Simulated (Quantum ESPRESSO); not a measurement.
# CrTe2: which magnetic order is lowest, part 2 of 2

A self-consistent run ends on one state, which hangs on the start. Several orders of CrTe2 are started in Quantum ESPRESSO and their energies compared.

Quantum ESPRESSO 7.5; PBEsol with U = 3.5 eV on Cr d (ortho-atomic projectors); plane waves with GBRV 1.5 PBEsol potentials, no spin-orbit coupling.

So far, absolute magnetization (μB): step 2 (run 1 (ferro +)) 4.41.

### 3. Run 2, typed as antiferro q=(0,1/2,0) +−

This order needs a doubled cell of 6 atoms. The wavevector q is in fractions of the reciprocal vectors of the crystal's primitive cell, as the cells of these inputs are built from it; moments change sign between cells as cos(2π q·R).

Contents of pw.in:

```
&CONTROL
  calculation = 'scf'
  prefix = 'pwscf'
  outdir = './tmp'
  pseudo_dir = './pseudo'
  disk_io = 'nowf'
/
&SYSTEM
  ibrav = 0
  celldm(1) = 8
  nat = 6
  ntyp = 3
  ecutwfc = 40
  ecutrho = 280
  nbnd = 36
  occupations = 'smearing'
  smearing = 'fd'
  degauss = 0.00734986
  nspin = 2
  starting_magnetization(1) = 0.2143
  starting_magnetization(2) = -0.2143
  starting_magnetization(3) = 0
/
&ELECTRONS
  conv_thr = 1.2d-08
  electron_maxstep = 150
  mixing_beta = 0.3
/
ATOMIC_SPECIES
Cr1    51.9961 cr_pbesol_v1.5.uspp.F.UPF
Cr2    51.9961 cr_pbesol_v1.5.uspp.F.UPF
Te    127.6000 te_pbesol_v1.uspp.F.UPF
CELL_PARAMETERS alat
   0.9125628217029    0.0000000000000    0.0000000000000
  -0.9125628217265    1.5806051723159    0.0000000000000
   0.0000000000000    0.0000000000000    1.4644322082627
ATOMIC_POSITIONS crystal
Cr1     0.0000000000    0.0000000000    0.5000000000
Cr2     0.0000000000    0.5000000000    0.5000000000
Te      0.3333333300    0.3333333350    0.2521245300
Te      0.3333333300    0.8333333350    0.2521245300
Te      0.6666666700    0.1666666650    0.7478754700
Te      0.6666666700    0.6666666650    0.7478754700
K_POINTS automatic
10 5 6 0 0 0
HUBBARD {ortho-atomic}
U Cr1-3d 3.5000
U Cr2-3d 3.5000
```

The run is started by

```bash
> OMP_NUM_THREADS=1 mpirun -n 4 pw.x -nk 4 -in pw.in > pw.out
```

What it wrote:

```text
[banner, memory and clock lines left out]
Program PWSCF v.7.5 starts

     Message from routine setup:
     using ibrav=0 with symmetry is DISCOURAGED, use correct ibrav instead

     bravais-lattice index     =            0
     lattice parameter (alat)  =       8.0000  a.u.
     unit-cell volume          =    1081.4972 (a.u.)^3
     number of atoms/cell      =            6
     number of atomic types    =            3
     number of electrons       =        52.00
     number of Kohn-Sham states=           36
     kinetic-energy cutoff     =      40.0000  Ry
     charge density cutoff     =     280.0000  Ry
     scf convergence threshold =      1.2E-08
     mixing beta               =       0.3000
     number of iterations used =            8  plain     mixing
     Exchange-correlation= SLA  PW   PSX  PSC
                           (   1   4  10   8   0   0   0)
     Hubbard projectors: ortho-atomic
     Hubbard parameters of DFT+U (Dudarev formulation) in eV:
     U(Cr1-3d) =  3.5000
     U(Cr2-3d) =  3.5000

     Internal variables: lda_plus_u =T, lda_plus_u_kind = 0

     Internal variables: orbital_resolved =F, hub_pot_fix =F, apply_U = F

     celldm(1)=   8.000000  celldm(2)=   0.000000  celldm(3)=   0.000000
     celldm(4)=   0.000000  celldm(5)=   0.000000  celldm(6)=   0.000000

     crystal axes: (cart. coord. in units of alat)
               a(1) = (   0.912563   0.000000   0.000000 )
               a(2) = (  -0.912563   1.580605   0.000000 )
               a(3) = (   0.000000   0.000000   1.464432 )

     reciprocal axes: (cart. coord. in units 2 pi/alat)
               b(1) = (  1.095815  0.632669 -0.000000 )
               b(2) = (  0.000000  0.632669  0.000000 )
               b(3) = (  0.000000 -0.000000  0.682859 )

     PseudoPot. # 1 for Cr read from file:
     cr_pbesol_v1.5.uspp.F.UPF
     Pseudo is Ultrasoft + core correction, Zval = 14.0

     PseudoPot. # 2 for Cr read from file:
     cr_pbesol_v1.5.uspp.F.UPF
     Pseudo is Ultrasoft + core correction, Zval = 14.0

     PseudoPot. # 3 for Te read from file:
     te_pbesol_v1.uspp.F.UPF
     Pseudo is Ultrasoft + core correction, Zval =  6.0

     atomic species   valence    mass     pseudopotential
     Cr1              14.00    51.99610     Cr( 1.00)
     Cr2              14.00    51.99610     Cr( 1.00)
     Te                6.00   127.60000     Te( 1.00)

     Starting magnetic structure
     atomic species   magnetization
     Cr1             0.214
     Cr2            -0.214
     Te              0.000

      4 Sym. Ops., with inversion, found

   Cartesian axes

     site n.     atom                  positions (alat units)
         1        Cr1    tau(   1) = (   0.0000000   0.0000000   0.7322161  )
         2        Cr2    tau(   2) = (  -0.4562814   0.7903026   0.7322161  )
         3        Te     tau(   3) = (  -0.0000000   0.5268684   0.3692193  )
         4        Te     tau(   4) = (  -0.4562814   1.3171710   0.3692193  )
         5        Te     tau(   5) = (   0.4562814   0.2634342   1.0952129  )
         6        Te     tau(   6) = (   0.0000000   1.0537368   1.0952129  )

     number of k points=    96  Fermi-Dirac smearing, width (Ry)=  0.0073
                       cart. coord. in units 2pi/alat
        k(    1) = (   0.0000000   0.0000000   0.0000000), wk =   0.0033333
        k(    2) = (   0.0000000   0.0000000   0.1138098), wk =   0.0066667
        k(    3) = (   0.0000000   0.0000000   0.2276195), wk =   0.0066667
        k(    4) = (   0.0000000   0.0000000  -0.3414293), wk =   0.0033333
        k(    5) = (   0.0000000   0.1265338   0.0000000), wk =   0.0066667
        [... 91 further k-points ...]

     Dense  grid:    85667 G-vectors     FFT dimensions: (  40,  80,  64)

     Smooth grid:    36985 G-vectors     FFT dimensions: (  30,  60,  48)

     Generating pointlists ...
     new r_m :   0.2639 (alat units)  2.1114 (a.u.) for type    1
     new r_m :   0.2639 (alat units)  2.1114 (a.u.) for type    2
     new r_m :   0.2639 (alat units)  2.1114 (a.u.) for type    3

     Initial potential from superposition of free atoms

     starting charge      49.9992, renormalised to      52.0000

     negative rho (up, down):  1.588E-03 1.588E-03

     STARTING HUBBARD OCCUPATIONS:

     =================== HUBBARD OCCUPATIONS ===================
     ------------------------ ATOM    1 ------------------------
     Tr[ns(  1)] (up, down, total) =   3.40000  0.00000  3.40000
     Atomic magnetic moment for atom   1 =   3.40000
     [... lines left out ...]
     ------------------------ ATOM    2 ------------------------
     Tr[ns(  2)] (up, down, total) =   0.00000  3.40000  3.40000
     Atomic magnetic moment for atom   2 =  -3.40000
     [... lines left out ...]
     Number of occupied Hubbard levels =    6.8000

     Atomic wfc used for Hubbard projectors are orthogonalized

     Starting wfcs are   36 randomized atomic wfcs

     Self-consistent Calculation

     iteration #  1     ecut=    40.00 Ry     beta= 0.30
     Davidson diagonalization with overlap
     ethr =  1.00E-02,  avg # of iterations =  4.2

     =================== HUBBARD OCCUPATIONS ===================
     ------------------------ ATOM    1 ------------------------
     Tr[ns(  1)] (up, down, total) =   3.64758  0.44284  4.09041
     Atomic magnetic moment for atom   1 =   3.20474
     [... lines left out ...]
     ------------------------ ATOM    2 ------------------------
     Tr[ns(  2)] (up, down, total) =   0.44285  3.64758  4.09044
     Atomic magnetic moment for atom   2 =  -3.20473
     [... lines left out ...]
     Number of occupied Hubbard levels =    8.1809

     negative rho (up, down):  1.656E-03 1.655E-03

     total energy              =    -456.07634640 Ry
     estimated scf accuracy    <       0.76546797 Ry

     total magnetization       =    -0.00 Bohr mag/cell
     absolute magnetization    =     6.92 Bohr mag/cell

     iteration #  2     ecut=    40.00 Ry     beta= 0.30
     Davidson diagonalization with overlap
     ethr =  1.47E-03,  avg # of iterations =  2.0

     negative rho (up, down):  1.543E-03 1.543E-03

     total energy              =    -456.16557877 Ry
     estimated scf accuracy    <       0.58606905 Ry

     total magnetization       =     0.00 Bohr mag/cell
     absolute magnetization    =     7.84 Bohr mag/cell

     [... further iterations left out ...]

     iteration # 14     ecut=    40.00 Ry     beta= 0.30
     Davidson diagonalization with overlap
     ethr =  3.95E-11,  avg # of iterations =  4.0

     negative rho (up, down):  3.774E-03 3.774E-03

     total energy              =    -456.26368922 Ry
     estimated scf accuracy    <       0.00000004 Ry

     total magnetization       =     0.00 Bohr mag/cell
     absolute magnetization    =     8.12 Bohr mag/cell

     iteration # 15     ecut=    40.00 Ry     beta= 0.30
     Davidson diagonalization with overlap
     ethr =  3.95E-11,  avg # of iterations =  2.1

     negative rho (up, down):  3.774E-03 3.774E-03

     Magnetic moment per site  (integrated on atomic sphere of radius R)
     atom   1 (R=0.264)  charge= 12.5083  magn=  3.3356
     atom   2 (R=0.264)  charge= 12.5083  magn= -3.3356
     atom   3 (R=0.264)  charge=  3.1582  magn=  0.0604
     atom   4 (R=0.264)  charge=  3.1582  magn= -0.0604
     atom   5 (R=0.264)  charge=  3.1582  magn= -0.0604
     atom   6 (R=0.264)  charge=  3.1582  magn=  0.0604

     End of self-consistent calculation

     =================== HUBBARD OCCUPATIONS ===================
     ------------------------ ATOM    1 ------------------------
     Tr[ns(  1)] (up, down, total) =   4.10507  0.46586  4.57093
     Atomic magnetic moment for atom   1 =   3.63922
     [... lines left out ...]
     ------------------------ ATOM    2 ------------------------
     Tr[ns(  2)] (up, down, total) =   0.46586  4.10507  4.57093
     Atomic magnetic moment for atom   2 =  -3.63922
     [... lines left out ...]
     Number of occupied Hubbard levels =    9.1419

     Number of k-points >= 100: set verbosity='high' to print the bands.

     the Fermi energy is     7.1805 ev

!    total energy              =    -456.26368924 Ry
     estimated scf accuracy    <          1.3E-09 Ry
     smearing contrib. (-TS)   =      -0.00738291 Ry
     internal energy E=F+TS    =    -456.25630632 Ry

     The total energy is F=E-TS. E is the sum of the following terms:
     one-electron contribution =    -300.52878745 Ry
     hartree contribution      =     167.58118645 Ry
     xc contribution           =    -102.22676077 Ry
     ewald contribution        =    -221.33363008 Ry
     Hubbard energy            =       0.25168552 Ry

     total magnetization       =     0.00 Bohr mag/cell
     absolute magnetization    =     8.12 Bohr mag/cell

     convergence has been achieved in  15 iterations
```

Elapsed: 3.5 min, on 4 MPI ranks of Arm Neoverse V2, shared host; peak memory 1.4 GiB.

Spin moment in the atom's sphere by atom:

| atom | spin moment in the atom's sphere (μB) |
| --- | --- |
| Cr1 | 3.34 |
| Cr2 | -3.34 |
| Te3 | 0.06 |
| Te4 | -0.06 |
| Te5 | -0.06 |
| Te6 | 0.06 |

Read from the output:

```yaml
smearing_term_ts: 0.1004 eV
magnetization: 0 μB
absolute_magnetization: 8.122 μB
final_state: antiferromagnetic
```

### 4. Run 3 (antiferro q=(0,0,1/2) +−)

This order needs a doubled cell of 6 atoms.

Contents of pw.in:

```
&CONTROL
  calculation = 'scf'
  prefix = 'pwscf'
  outdir = './tmp'
  pseudo_dir = './pseudo'
  disk_io = 'nowf'
/
&SYSTEM
  ibrav = 0
  celldm(1) = 8
  nat = 6
  ntyp = 3
  ecutwfc = 40
  ecutrho = 280
  nbnd = 36
  occupations = 'smearing'
  smearing = 'fd'
  degauss = 0.00734986
  nspin = 2
  starting_magnetization(1) = 0.2143
  starting_magnetization(2) = -0.2143
  starting_magnetization(3) = 0
/
&ELECTRONS
  conv_thr = 1.2d-08
  electron_maxstep = 150
  mixing_beta = 0.3
/
ATOMIC_SPECIES
Cr1    51.9961 cr_pbesol_v1.5.uspp.F.UPF
Cr2    51.9961 cr_pbesol_v1.5.uspp.F.UPF
Te    127.6000 te_pbesol_v1.uspp.F.UPF
CELL_PARAMETERS alat
   0.9125628217029    0.0000000000000    0.0000000000000
  -0.4562814108632    0.7903025861580    0.0000000000000
   0.0000000000000    0.0000000000000    2.9288644165255
ATOMIC_POSITIONS crystal
Cr1     0.0000000000    0.0000000000    0.2500000000
Cr2     0.0000000000    0.0000000000    0.7500000000
Te      0.3333333300    0.6666666700    0.1260622650
Te      0.3333333300    0.6666666700    0.6260622650
Te      0.6666666700    0.3333333300    0.3739377350
Te      0.6666666700    0.3333333300    0.8739377350
K_POINTS automatic
10 10 3 0 0 0
HUBBARD {ortho-atomic}
U Cr1-3d 3.5000
U Cr2-3d 3.5000
```

What it wrote:

```text
     [... lines left out ...]
Program PWSCF v.7.5 starts
     [... lines left out ...]
     number of atoms/cell      =            6
     [... lines left out ...]
     number of electrons       =        52.00
     number of Kohn-Sham states=           36
     kinetic-energy cutoff     =      40.0000  Ry
     charge density cutoff     =     280.0000  Ry
     scf convergence threshold =      1.2E-08
     [... lines left out ...]
     12 Sym. Ops., with inversion, found ( 6 have fractional translation)
     [... lines left out ...]
     number of k points=    36  Fermi-Dirac smearing, width (Ry)=  0.0073
     [... lines left out ...]
     iteration # 18     ecut=    40.00 Ry     beta= 0.30
     [... lines left out ...]
     Magnetic moment per site  (integrated on atomic sphere of radius R)
     atom   1 (R=0.264)  charge= 12.5142  magn=  3.4059
     atom   2 (R=0.264)  charge= 12.5142  magn= -3.4059
     atom   3 (R=0.264)  charge=  3.1570  magn= -0.2192
     atom   4 (R=0.264)  charge=  3.1570  magn=  0.2192
     atom   5 (R=0.264)  charge=  3.1570  magn= -0.2192
     atom   6 (R=0.264)  charge=  3.1570  magn=  0.2192
     [... lines left out ...]
     Tr[ns(  1)] (up, down, total) =   4.14070  0.43702  4.57773
     [... lines left out ...]
     Tr[ns(  2)] (up, down, total) =   0.43703  4.14071  4.57773
     [... lines left out ...]
     the Fermi energy is     7.1768 ev
!    total energy              =    -456.27898391 Ry
     estimated scf accuracy    <          3.8E-10 Ry
     smearing contrib. (-TS)   =      -0.00694423 Ry
     [... lines left out ...]
     total magnetization       =    -0.00 Bohr mag/cell
     absolute magnetization    =     8.90 Bohr mag/cell
     convergence has been achieved in  18 iterations
```

The job ended after 1.7 min (4 MPI ranks; peak memory 0.88 GiB).

Spin moment in the atom's sphere by atom:

```csv
atom,spin moment in the atom's sphere (μB)
Cr1,3.41
Cr2,-3.41
Te3,-0.22
Te4,0.22
Te5,-0.22
Te6,0.22
```

Read from the output:

| Property | Result |
| --- | --- |
| smearing term TS | 0.09448 eV |
| magnetization | 0 μB |
| absolute magnetization | 8.897 μB |
| final state | antiferromagnetic |

### 5. Run 4, typed as ferro +

Contents of pw.in:

```
&CONTROL
  calculation = 'scf'
  prefix = 'pwscf'
  outdir = './tmp'
  pseudo_dir = './pseudo'
  disk_io = 'nowf'
/
&SYSTEM
  ibrav = 0
  celldm(1) = 8
  nat = 3
  ntyp = 2
  ecutwfc = 40
  ecutrho = 280
  nbnd = 22
  occupations = 'smearing'
  smearing = 'fd'
  degauss = 0.00734986
  nspin = 2
  starting_magnetization(1) = 0.2143
  starting_magnetization(2) = 0
/
&ELECTRONS
  conv_thr = 6d-09
  electron_maxstep = 150
  mixing_beta = 0.3
/
ATOMIC_SPECIES
Cr     51.9961 cr_pbesol_v1.5.uspp.F.UPF
Te    127.6000 te_pbesol_v1.uspp.F.UPF
CELL_PARAMETERS alat
   0.9125628217029    0.0000000000000    0.0000000000000
  -0.4562814108632    0.7903025861580    0.0000000000000
   0.0000000000000    0.0000000000000    1.4644322082627
ATOMIC_POSITIONS crystal
Cr      0.0000000000    0.0000000000    0.5000000000
Te      0.3333333300    0.6666666700    0.2521245300
Te      0.6666666700    0.3333333300    0.7478754700
K_POINTS automatic
10 10 6 0 0 0
HUBBARD {ortho-atomic}
U Cr-3d 3.5000
```

What it wrote:

```text
     [... lines left out ...]
Program PWSCF v.7.5 starts
     [... lines left out ...]
     number of atoms/cell      =            3
     [... lines left out ...]
     number of electrons       =        26.00
     number of Kohn-Sham states=           22
     kinetic-energy cutoff     =      40.0000  Ry
     charge density cutoff     =     280.0000  Ry
     scf convergence threshold =      6.0E-09
     [... lines left out ...]
     12 Sym. Ops., with inversion, found
     [... lines left out ...]
     number of k points=    72  Fermi-Dirac smearing, width (Ry)=  0.0073
     [... lines left out ...]
     iteration # 12     ecut=    40.00 Ry     beta= 0.30
     [... lines left out ...]
     Magnetic moment per site  (integrated on atomic sphere of radius R)
     atom   1 (R=0.264)  charge= 12.5098  magn=  3.3544
     atom   2 (R=0.264)  charge=  3.1584  magn= -0.2270
     atom   3 (R=0.264)  charge=  3.1584  magn= -0.2270
     [... lines left out ...]
     Tr[ns(  1)] (up, down, total) =   4.11381  0.46260  4.57641
     [... lines left out ...]
     the Fermi energy is     7.1562 ev
!    total energy              =    -228.13742961 Ry
     estimated scf accuracy    <          5.6E-09 Ry
     smearing contrib. (-TS)   =      -0.00336058 Ry
     [... lines left out ...]
     total magnetization       =     2.85 Bohr mag/cell
     absolute magnetization    =     4.41 Bohr mag/cell
     convergence has been achieved in  12 iterations
```

It took 32 s on 4 MPI ranks; peak memory 0.55 GiB; 2.2 min of CPU time.

Numbers from this step:

```
smearing term TS       : 0.04572 eV
magnetization          : 2.852 μB
absolute magnetization : 4.41 μB
final state            : ferromagnetic
largest moment         : 3.354 μB
```

### 6. Energies of the orders

An order is kept where moments of 0.15 μB or more survive with the typed signs; meshes match where a doubled cell samples the same k points as the first cell.

Orders:

```csv
start,final state,typed order kept,energy over the lowest (meV a seeded atom),largest site moment (μB),net moment (μB a cell of the first run),mesh matched,CPU time (s)
ferro +,ferromagnetic,yes,28.06,3.354,2.852,yes,127.3
"antiferro q=(0,1/2,0) +-",antiferromagnetic,yes,104,3.336,0,yes,821.7
"antiferro q=(0,0,1/2) +-",antiferromagnetic,yes,0,3.406,0,yes,390.8
ferro +,ferromagnetic,yes,28.06,3.354,2.852,yes,129
```

### 7. Occupations of the corrected shells in the lowest state

Occupations of the Hubbard shells:

```csv
block,type,shell,spin,electrons,occupation numbers
1,Cr1,3d,up,4.141,0.633 0.633 0.958 0.958 0.959
1,Cr1,3d,down,0.437,0.031 0.033 0.033 0.170 0.170
2,Cr2,3d,up,0.437,0.031 0.033 0.033 0.170 0.170
2,Cr2,3d,down,4.141,0.633 0.633 0.958 0.958 0.959
```

### 8. Summary of results

| Property | Result |
| --- | --- |
| lowest state found | antiferromagnetic (from antiferro q=(0,0,1/2) +-) |
| largest site moment | 3.41 μB |
| next state with moments | ferromagnetic, 28.1 meV a seeded atom higher |

Only these 4 starts were compared; other wavevectors, canted and longer-period orders were not. Energies are free energies at an electronic temperature of 1160 K, which lowers moments and differences where the moments are itinerant. Degenerate orbitals of a corrected shell are partly filled. Whether a state of lower symmetry lies under this one was not tested; under a U it often does.

[Logs and program files are shortened in this print: banners, set-up blocks, solver, clock and traceback lines can be left out without a mark of their own.]

[Logs are printed without paths, hosts, clocks, repeated set-up lines and the standing remarks that a program may print on its own settings, such as how far it seeks lower states.]

[Hosts, paths, dates, database ids (printed as entryN), source tags and the programs' standing remarks are cut or masked in the printed files.]

[Where a cell is said to come from a database of computed structures, the database is the Materials Project.]
